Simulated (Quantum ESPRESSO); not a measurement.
# CaO (Lime): the gap against the share of exact exchange, part 2 of 3

Aim: the gap of CaO (Lime) for a series of mixing parameters, and the slope.

Quantum ESPRESSO 7.5; DFT PBE, scalar-relativistic, plane waves, PseudoDojo norm-conserving pseudopotentials, table sr-pbe-0.4.1-standard (the session's first sound run).

So far, gap on the ground-state mesh (eV): step 2 (ground state) 3.66.

## (3) Hybrid run, α = 0.01

A share α of the semilocal exchange (in the screened form, of its short-range part) is replaced by exact exchange; cell, mesh and files are the same in all hybrid runs, which are listed by α.

This step: DFT HSE-type hybrid, scalar-relativistic, plane waves, PseudoDojo norm-conserving pseudopotentials, table sr-pbe-0.4.1-standard (Quantum ESPRESSO 7.5).

File scf.in:

```
&CONTROL
  calculation = 'scf'
  prefix      = 'x'
  outdir      = './tmp'
  pseudo_dir  = './pseudo'
  tprnfor     = .false.
  tstress     = .false.
/
&SYSTEM
  ibrav        = 0
  nat          = 2
  ntyp         = 2
  ecutwfc      = 84.0
  input_dft    = 'hse'
  occupations  = 'fixed'
  nbnd         = 10
  nqx1         = 3
  nqx2         = 3
  nqx3         = 3
  ecutfock     = 126
  exx_fraction = 0.01
/
&ELECTRONS
  conv_thr         = 1.0d-08
  mixing_beta      = 0.7
  electron_maxstep = 100
/
ATOMIC_SPECIES
 Ca     40.0780  Ca.upf
 O      15.9990  O.upf
CELL_PARAMETERS angstrom
     0.000000000    2.406500000    2.406500000
     2.406500000    0.000000000    2.406500000
     2.406500000    2.406500000    0.000000000
ATOMIC_POSITIONS crystal
 Ca     0.000000000   0.000000000   0.000000000
 O      0.500000000   0.500000000   0.500000000
K_POINTS automatic
 6 6 6 0 0 0
```

On the command line:

```console
> OMP_NUM_THREADS=1 mpirun -n 8 pw.x -nk 8 -in scf.in > scf.out
```

The log of the run:

```text
[banner, memory and clock lines left out]
Program PWSCF v.7.5

     IMPORTANT: XC functional enforced from input :
     Exchange-correlation= HSE
                           (   1   4  12   4   0   0   0)
     EXX-fraction              =        0.25
     Any further DFT definition will be discarded
     Please, verify this is what you really want

     EXX fraction changed:   0.01
     Message from routine setup :
     BEWARE: nonlinear core correction is not consistent with hybrid XC
     Message from routine setup:
     using ibrav=0 with symmetry is DISCOURAGED, use correct ibrav instead

     EXX: q-point mesh:     3    3    3
     EXX: setup a grid of 189 q-points centered on each k-point
     (set verbosity='high' to see the list)

     G-vector sticks info

     bravais-lattice index     =            0
     lattice parameter (alat)  =       6.4313  a.u.
     unit-cell volume          =     188.0980 (a.u.)^3
     number of atoms/cell      =            2
     number of atomic types    =            2
     number of electrons       =        16.00
     number of Kohn-Sham states=           10
     kinetic-energy cutoff     =      84.0000  Ry
     charge density cutoff     =     336.0000  Ry
     cutoff for Fock operator  =     126.0000  Ry
     scf convergence threshold =      1.0E-08
     mixing beta               =       0.7000
     number of iterations used =            8  plain     mixing
     Exchange-correlation= HSE
                           (   1   4  12   4   0   0   0)
     EXX-fraction              =        0.01

     celldm(1)=   6.431314  celldm(2)=   0.000000  celldm(3)=   0.000000
     celldm(4)=   0.000000  celldm(5)=   0.000000  celldm(6)=   0.000000

     crystal axes: (cart. coord. in units of alat)
               a(1) = (   0.000000   0.707107   0.707107 )
               a(2) = (   0.707107   0.000000   0.707107 )
               a(3) = (   0.707107   0.707107   0.000000 )

     reciprocal axes: (cart. coord. in units 2 pi/alat)
               b(1) = ( -0.707107  0.707107  0.707107 )
               b(2) = (  0.707107 -0.707107  0.707107 )
               b(3) = (  0.707107  0.707107 -0.707107 )

     PseudoPot. # 1 for Ca read from file:
     ./pseudo/Ca.upf
     Pseudo is Norm-conserving + core correction, Zval = 10.0
     Using radial grid of 1766 points,  6 beta functions with:
                l(1) =   0
                l(2) =   0
                l(3) =   1
                l(4) =   1
                l(5) =   2
                l(6) =   2

     PseudoPot. # 2 for O  read from file:
     ./pseudo/O.upf
     Pseudo is Norm-conserving + core correction, Zval =  6.0
     Using radial grid of  936 points,  5 beta functions with:
                l(1) =   0
                l(2) =   0
                l(3) =   1
                l(4) =   1
                l(5) =   2

     atomic species   valence    mass     pseudopotential
     Ca               10.00    40.07800     Ca( 1.00)
     O                 6.00    15.99900     O ( 1.00)

     48 Sym. Ops., with inversion, found

   Cartesian axes

     site n.     atom                  positions (alat units)
         1        Ca     tau(   1) = (   0.0000000   0.0000000   0.0000000  )
         2        O      tau(   2) = (   0.7071068   0.7071068   0.7071068  )

     number of k points=    16
                       cart. coord. in units 2pi/alat
        k(    1) = (   0.0000000   0.0000000   0.0000000), wk =   0.0092593
        k(    2) = (   0.1178511   0.1178511  -0.1178511), wk =   0.0740741
        k(    3) = (   0.2357023   0.2357023  -0.2357023), wk =   0.0740741
        k(    4) = (  -0.3535534  -0.3535534   0.3535534), wk =   0.0370370
        k(    5) = (   0.2357023   0.0000000  -0.0000000), wk =   0.0555556
        k(    6) = (   0.3535534   0.1178511  -0.1178511), wk =   0.2222222
        k(    7) = (  -0.2357023  -0.4714045   0.4714045), wk =   0.2222222
        k(    8) = (  -0.1178511  -0.3535534   0.3535534), wk =   0.2222222
        k(    9) = (   0.0000000  -0.2357023   0.2357023), wk =   0.1111111
        k(   10) = (   0.4714045   0.0000000  -0.0000000), wk =   0.0555556
        k(   11) = (  -0.1178511  -0.5892557   0.5892557), wk =   0.2222222
        k(   12) = (  -0.0000000  -0.4714045   0.4714045), wk =   0.1111111
        k(   13) = (  -0.7071068   0.0000000   0.0000000), wk =   0.0277778
        k(   14) = (  -0.2357023  -0.4714045   0.7071068), wk =   0.2222222
        k(   15) = (  -0.1178511  -0.3535534   0.5892557), wk =   0.2222222
        k(   16) = (  -0.7071068   0.2357023   0.0000000), wk =   0.1111111

     Dense  grid:    19603 G-vectors     FFT dimensions: (  40,  40,  40)

     EXX: ACE will be initialized later

     Initial potential from superposition of free atoms

     starting charge      15.9951, renormalised to      16.0000
     Starting wfcs are    9 randomized atomic wfcs +    1 random wfcs

     per-process dynamical memory:    18.5 Mb

     Self-consistent Calculation

     iteration #  1     ecut=    84.00 Ry     beta= 0.70
     Davidson diagonalization with overlap
     ethr =  1.00E-02,  avg # of iterations =  6.5

     total energy              =    -110.47935060 Ry
     estimated scf accuracy    <       0.53869097 Ry

     iteration #  2     ecut=    84.00 Ry     beta= 0.70
     Davidson diagonalization with overlap
     ethr =  3.37E-03,  avg # of iterations =  4.3

     total energy              =    -110.47352407 Ry
     estimated scf accuracy    <       1.57869874 Ry

     iteration #  3     ecut=    84.00 Ry     beta= 0.70
     Davidson diagonalization with overlap
     ethr =  3.37E-03,  avg # of iterations =  3.8

     total energy              =    -110.77176915 Ry
     estimated scf accuracy    <       0.00640113 Ry

     iteration #  4     ecut=    84.00 Ry     beta= 0.70
     Davidson diagonalization with overlap
     ethr =  4.00E-05,  avg # of iterations =  5.2

     total energy              =    -110.77404820 Ry
     estimated scf accuracy    <       0.00164158 Ry

     iteration #  5     ecut=    84.00 Ry     beta= 0.70
     Davidson diagonalization with overlap
     ethr =  1.03E-05,  avg # of iterations =  4.0

     total energy              =    -110.77443654 Ry
     estimated scf accuracy    <       0.00001411 Ry

     iteration #  6     ecut=    84.00 Ry     beta= 0.70
     Davidson diagonalization with overlap
     ethr =  8.82E-08,  avg # of iterations =  5.1

     total energy              =    -110.77445131 Ry
     estimated scf accuracy    <       0.00000140 Ry

     iteration #  7     ecut=    84.00 Ry     beta= 0.70
     Davidson diagonalization with overlap
[...]
k =-0.7071 0.0000 0.0000 (  2450 PWs)   bands (ev):

   -29.7989 -11.2774 -10.9118 -10.9118  -7.4808   6.4463   7.3719   7.3719
    11.4074  15.7682

          k =-0.2357-0.4714 0.7071 (  2433 PWs)   bands (ev):

   -29.8221 -11.4054 -10.9402 -10.8196  -6.9888   5.9292   6.7893   7.0069
    13.1519  15.2792

          k =-0.1179-0.3536 0.5893 (  2442 PWs)   bands (ev):

   -29.8057 -11.4027 -11.0104 -10.8777  -6.9671   6.0438   6.6630   6.7511
    14.2726  14.2762

          k =-0.7071 0.2357 0.0000 (  2436 PWs)   bands (ev):

   -29.7982 -11.1875 -11.0564 -11.0048  -7.1995   6.5386   6.6876   6.9423
    12.7764  15.3949

     highest occupied, lowest unoccupied level (ev):     7.7457   11.4074

!    total energy              =    -110.77445144 Ry
     estimated scf accuracy    <          9.3E-10 Ry

     convergence has been achieved in  10 iterations

     Using ACE for calculation of exact exchange

     EXX grid:     4573 G-vectors     FFT dimensions: (  24,  24,  24)
     ACE projected onto    10 (nbndproj) and applied to    10 (nbnd) bands

     EXX: now go back to refine exchange calculation

     per-process dynamical memory:   433.6 Mb

     Self-consistent Calculation

     iteration #  1     ecut=    84.00 Ry     beta= 0.70
     Davidson diagonalization with overlap
     ethr =  2.37E-10,  avg # of iterations =  7.6

     total energy              =    -110.72335675 Ry
     estimated scf accuracy    <       0.00000856 Ry

     iteration #  2     ecut=    84.00 Ry     beta= 0.70
     Davidson diagonalization with overlap
     ethr =  5.35E-08,  avg # of iterations =  3.8

     total energy              =    -110.72335782 Ry
     estimated scf accuracy    <       0.00001217 Ry

     iteration #  3     ecut=    84.00 Ry     beta= 0.70
     Davidson diagonalization with overlap
     ethr =  5.35E-08,  avg # of iterations =  2.4

     total energy              =    -110.72336021 Ry
     estimated scf accuracy    <       0.00000006 Ry

     iteration #  4     ecut=    84.00 Ry     beta= 0.70
     Davidson diagonalization with overlap
     ethr =  3.68E-10,  avg # of iterations =  4.6

     total energy              =    -110.72336029 Ry
     estimated scf accuracy    <       0.00000010 Ry

     iteration #  5     ecut=    84.00 Ry     beta= 0.70
     Davidson diagonalization with overlap
     ethr =  3.68E-10,  avg # of iterations =  3.4

     End of self-consistent calculation

          k = 0.0000 0.0000 0.0000 (  2445 PWs)   bands (ev):

[...]
k = 0.1179 0.1179-0.1179 (  2457 PWs)   bands (ev):

[...]
k = 0.2357 0.2357-0.2357 (  2448 PWs)   bands (ev):

[...]
k =-0.3536-0.3536 0.3536 (  2452 PWs)   bands (ev):

[...]
k = 0.2357 0.0000-0.0000 (  2453 PWs)   bands (ev):

[...]
k = 0.3536 0.1179-0.1179 (  2451 PWs)   bands (ev):

[...]
k =-0.2357-0.4714 0.4714 (  2450 PWs)   bands (ev):

[...]
k =-0.1179-0.3536 0.3536 (  2445 PWs)   bands (ev):

[...]
k = 0.0000-0.2357 0.2357 (  2445 PWs)   bands (ev):

[...]
k = 0.4714 0.0000-0.0000 (  2453 PWs)   bands (ev):

[...]
k =-0.1179-0.5893 0.5893 (  2436 PWs)   bands (ev):

[...]
k =-0.0000-0.4714 0.4714 (  2440 PWs)   bands (ev):

[...]
k =-0.7071 0.0000 0.0000 (  2450 PWs)   bands (ev):

[...]
k =-0.2357-0.4714 0.7071 (  2433 PWs)   bands (ev):

[...]
k =-0.1179-0.3536 0.5893 (  2442 PWs)   bands (ev):

[...]
k =-0.7071 0.2357 0.0000 (  2436 PWs)   bands (ev):

[...]
highest occupied, lowest unoccupied level (ev):     7.7061   11.4310

!    total energy              =    -110.72336031 Ry
     estimated scf accuracy    <          5.2E-09 Ry

     convergence has been achieved in   5 iterations

     Using ACE for calculation of exact exchange
     ACE projected onto    10 (nbndproj) and applied to    10 (nbnd) bands

     total energy              =    -110.72336036 Ry
     Harris-Foulkes estimate   =    -110.72336037 Ry
     est. exchange err (dexx)  =       0.00000005 Ry
     - averaged Fock potential =       0.28757872 Ry
     + Fock energy (ACE)       =      -0.14379599 Ry

     EXX: now go back to refine exchange calculation

     per-process dynamical memory:   431.4 Mb

     Self-consistent Calculation

     iteration #  1     ecut=    84.00 Ry     beta= 0.70
     Davidson diagonalization with overlap
     ethr =  3.68E-10,  avg # of iterations =  2.8

     total energy              =    -110.72336035 Ry
     estimated scf accuracy    <       0.00000003 Ry

     iteration #  2     ecut=    84.00 Ry     beta= 0.70
     Davidson diagonalization with overlap
     ethr =  1.93E-10,  avg # of iterations =  3.6

     total energy              =    -110.72336036 Ry
     estimated scf accuracy    <       0.00000006 Ry

     iteration #  3     ecut=    84.00 Ry     beta= 0.70
     Davidson diagonalization with overlap
     ethr =  1.93E-10,  avg # of iterations =  2.9

     End of self-consistent calculation

          k = 0.0000 0.0000 0.0000 (  2445 PWs)   bands (ev):

[...]
k = 0.1179 0.1179-0.1179 (  2457 PWs)   bands (ev):

[...]
k = 0.2357 0.2357-0.2357 (  2448 PWs)   bands (ev):

[...]
k =-0.3536-0.3536 0.3536 (  2452 PWs)   bands (ev):

[...]
k = 0.2357 0.0000-0.0000 (  2453 PWs)   bands (ev):

[...]
k = 0.3536 0.1179-0.1179 (  2451 PWs)   bands (ev):

[...]
k =-0.2357-0.4714 0.4714 (  2450 PWs)   bands (ev):

[...]
k =-0.1179-0.3536 0.3536 (  2445 PWs)   bands (ev):

[...]
k = 0.0000-0.2357 0.2357 (  2445 PWs)   bands (ev):

   -30.0125 -11.3774 -10.8953 -10.7863  -7.1477   6.0858   6.8888   7.2530
    13.8160  14.5425

          k = 0.4714 0.0000-0.0000 (  2453 PWs)   bands (ev):

   -29.9724 -11.3640 -10.9414 -10.9414  -7.3530   6.0184   7.3477   7.3477
    11.9247  15.1225

          k =-0.1179-0.5893 0.5893 (  2436 PWs)   bands (ev):

   -29.9479 -11.3980 -11.0785 -10.9552  -7.3239   6.2394   6.8643   7.1184
    12.2726  15.9026

          k =-0.0000-0.4714 0.4714 (  2440 PWs)   bands (ev):

   -29.9470 -11.4593 -11.1915 -10.8989  -7.0665   5.9925   6.5831   6.7522
    13.7635  15.1735

          k =-0.7071 0.0000 0.0000 (  2450 PWs)   bands (ev):

   -29.9404 -11.3636 -10.9971 -10.9971  -7.5834   6.3995   7.3298   7.3298
    11.4311  15.8088

          k =-0.2357-0.4714 0.7071 (  2433 PWs)   bands (ev):

   -29.9635 -11.4946 -11.0256 -10.9047  -7.0871   5.8826   6.7471   6.9653
    13.1804  15.3141

          k =-0.1179-0.3536 0.5893 (  2442 PWs)   bands (ev):

   -29.9471 -11.4918 -11.0960 -10.9630  -7.0654   5.9980   6.6195   6.7084
    14.3052  14.3098

          k =-0.7071 0.2357 0.0000 (  2436 PWs)   bands (ev):

   -29.9396 -11.2735 -11.1437 -11.0903  -7.2996   6.4931   6.6443   6.9002
    12.8033  15.4336

     highest occupied, lowest unoccupied level (ev):     7.7058   11.4311

!    total energy              =    -110.72336037 Ry
     estimated scf accuracy    <          6.7E-11 Ry

     convergence has been achieved in   3 iterations

     Using ACE for calculation of exact exchange
     ACE projected onto    10 (nbndproj) and applied to    10 (nbnd) bands
     BEWARE: negative dexx:  -0.222E-10

!!   total energy              =    -110.72336037 Ry
     Harris-Foulkes estimate   =    -110.72336037 Ry
     est. exchange err (dexx)  =          2.2E-11 Ry
     - averaged Fock potential =       0.28759256 Ry
     + Fock energy (ACE)       =      -0.14379657 Ry

     EXX self-consistency reached

     XML data file, charge density, pseudopotentials, collected wavefunctions
```

Elapsed: 10 s, on 8 MPI ranks of Intel Xeon at 2.60GHz (Ice Lake), shared host; peak memory 0.46 GiB.

This step gave:

```
free energy                 : -1506.4681 eV
energy per atom             : -753.2340 eV
gap on the mesh of this run : 3.725 eV
```

At α = 0.01 the gap is 3.725 eV.

## (4) Hybrid run, α = 0.05

Against step 3, at the same geometry, the exact exchange changes.

scf.in: that of step 3 with these lines changed.

```diff
@@ -20,3 +20,3 @@
   ecutfock     = 126
-  exx_fraction = 0.01
+  exx_fraction = 0.05
 /
```

The log of the run:

```text
[banner, memory and clock lines left out]
Program PWSCF v.7.5

     IMPORTANT: XC functional enforced from input :
     Exchange-correlation= HSE
                           (   1   4  12   4   0   0   0)
     EXX-fraction              =        0.25
     Any further DFT definition will be discarded
     Please, verify this is what you really want

     EXX fraction changed:   0.05
     Message from routine setup :
     BEWARE: nonlinear core correction is not consistent with hybrid XC
[...]
estimated scf accuracy    <          1.9E-09 Ry

     convergence has been achieved in   3 iterations

     Using ACE for calculation of exact exchange
     ACE projected onto    10 (nbndproj) and applied to    10 (nbnd) bands

!!   total energy              =    -110.51921932 Ry
     Harris-Foulkes estimate   =    -110.51921932 Ry
     est. exchange err (dexx)  =          7.1E-09 Ry
     - averaged Fock potential =       1.43848781 Ry
     + Fock energy (ACE)       =      -0.71924980 Ry

     EXX self-consistency reached

     XML data file, charge density, pseudopotentials, collected wavefunctions
```

It took 9.9 s on 8 MPI ranks; peak memory 0.46 GiB; 78 s of CPU time.

At α = 0.05 the gap is 3.981 eV, +255 meV from α = 0.01.

## (5) Hybrid run, α = 0.1

Against step 4, at the same geometry, the exact exchange changes.

scf.in: that of step 4 with these lines changed.

```diff
@@ -20,3 +20,3 @@
   ecutfock     = 126
-  exx_fraction = 0.05
+  exx_fraction = 0.1
 /
```

The log of the run:

```text
[banner, memory and clock lines left out]
Program PWSCF v.7.5

     IMPORTANT: XC functional enforced from input :
     Exchange-correlation= HSE
                           (   1   4  12   4   0   0   0)
     EXX-fraction              =        0.25
     Any further DFT definition will be discarded
     Please, verify this is what you really want

     EXX fraction changed:   0.10
     Message from routine setup :
     BEWARE: nonlinear core correction is not consistent with hybrid XC
[...]
estimated scf accuracy    <          7.9E-09 Ry

     convergence has been achieved in   1 iterations

     Using ACE for calculation of exact exchange
     ACE projected onto    10 (nbndproj) and applied to    10 (nbnd) bands

!!   total energy              =    -110.26453384 Ry
     Harris-Foulkes estimate   =    -110.26453385 Ry
     est. exchange err (dexx)  =          1.8E-09 Ry
     - averaged Fock potential =       2.87830651 Ry
     + Fock energy (ACE)       =      -1.43915946 Ry

     EXX self-consistency reached

     XML data file, charge density, pseudopotentials, collected wavefunctions
```

Run time: 13 s. Hardware: 8 MPI ranks; peak memory 0.46 GiB; 99 s of CPU time.

At α = 0.1 the gap is 4.305 eV, +324 meV from α = 0.05.

## (6) Hybrid run, α = 0.15

Against step 5, at the same geometry, the exact exchange changes.

scf.in: that of step 5 with these lines changed.

```diff
@@ -20,3 +20,3 @@
   ecutfock     = 126
-  exx_fraction = 0.1
+  exx_fraction = 0.15
 /
```

The log of the run:

```text
[banner, memory and clock lines left out]
Program PWSCF v.7.5

     IMPORTANT: XC functional enforced from input :
     Exchange-correlation= HSE
                           (   1   4  12   4   0   0   0)
     EXX-fraction              =        0.25
     Any further DFT definition will be discarded
     Please, verify this is what you really want

     EXX fraction changed:   0.15
     Message from routine setup :
     BEWARE: nonlinear core correction is not consistent with hybrid XC
[...]
estimated scf accuracy    <          7.6E-09 Ry

     convergence has been achieved in   1 iterations

     Using ACE for calculation of exact exchange
     ACE projected onto    10 (nbndproj) and applied to    10 (nbnd) bands

!!   total energy              =    -110.01037653 Ry
     Harris-Foulkes estimate   =    -110.01037653 Ry
     est. exchange err (dexx)  =          2.5E-10 Ry
     - averaged Fock potential =       4.31933654 Ry
     + Fock energy (ACE)       =      -2.15967653 Ry

     EXX self-consistency reached

     XML data file, charge density, pseudopotentials, collected wavefunctions
```

Run time: 15 s. Hardware: 8 MPI ranks; peak memory 0.46 GiB; 1.9 min of CPU time.

At α = 0.15 the gap is 4.633 eV, +328 meV from α = 0.1.

## (7) Hybrid run, α = 0.2

The geometry of step 6 again, with the exact exchange changed.

scf.in: that of step 6 with these lines changed.

```diff
@@ -20,3 +20,3 @@
   ecutfock     = 126
-  exx_fraction = 0.15
+  exx_fraction = 0.2
 /
```

The log of the run:

```text
[banner, memory and clock lines left out]
Program PWSCF v.7.5

     IMPORTANT: XC functional enforced from input :
     Exchange-correlation= HSE
                           (   1   4  12   4   0   0   0)
     EXX-fraction              =        0.25
     Any further DFT definition will be discarded
     Please, verify this is what you really want

     EXX fraction changed:   0.20
     Message from routine setup :
     BEWARE: nonlinear core correction is not consistent with hybrid XC
[...]
estimated scf accuracy    <          2.0E-10 Ry

     convergence has been achieved in   3 iterations

     Using ACE for calculation of exact exchange
     ACE projected onto    10 (nbndproj) and applied to    10 (nbnd) bands

!!   total energy              =    -109.75672994 Ry
     Harris-Foulkes estimate   =    -109.75672994 Ry
     est. exchange err (dexx)  =          2.6E-09 Ry
     - averaged Fock potential =       5.76148752 Ry
     + Fock energy (ACE)       =      -2.88075002 Ry

     EXX self-consistency reached

     XML data file, charge density, pseudopotentials, collected wavefunctions
```

Elapsed: 16 s, on 8 MPI ranks; peak memory 0.46 GiB.

At α = 0.2 the gap is 4.965 eV, +332 meV from α = 0.15.

(Continued in part 3 of 3.)

[Launcher and loader lines and one remark on files are left out of these logs.]

[Logs are printed without paths, hosts, clocks, repeated set-up lines and the standing remarks that a program may print on its own settings, such as how far it seeks lower states.]

[Hosts, paths, dates, database ids (printed as entryN), source tags and the programs' standing remarks are cut or masked in the printed files.]
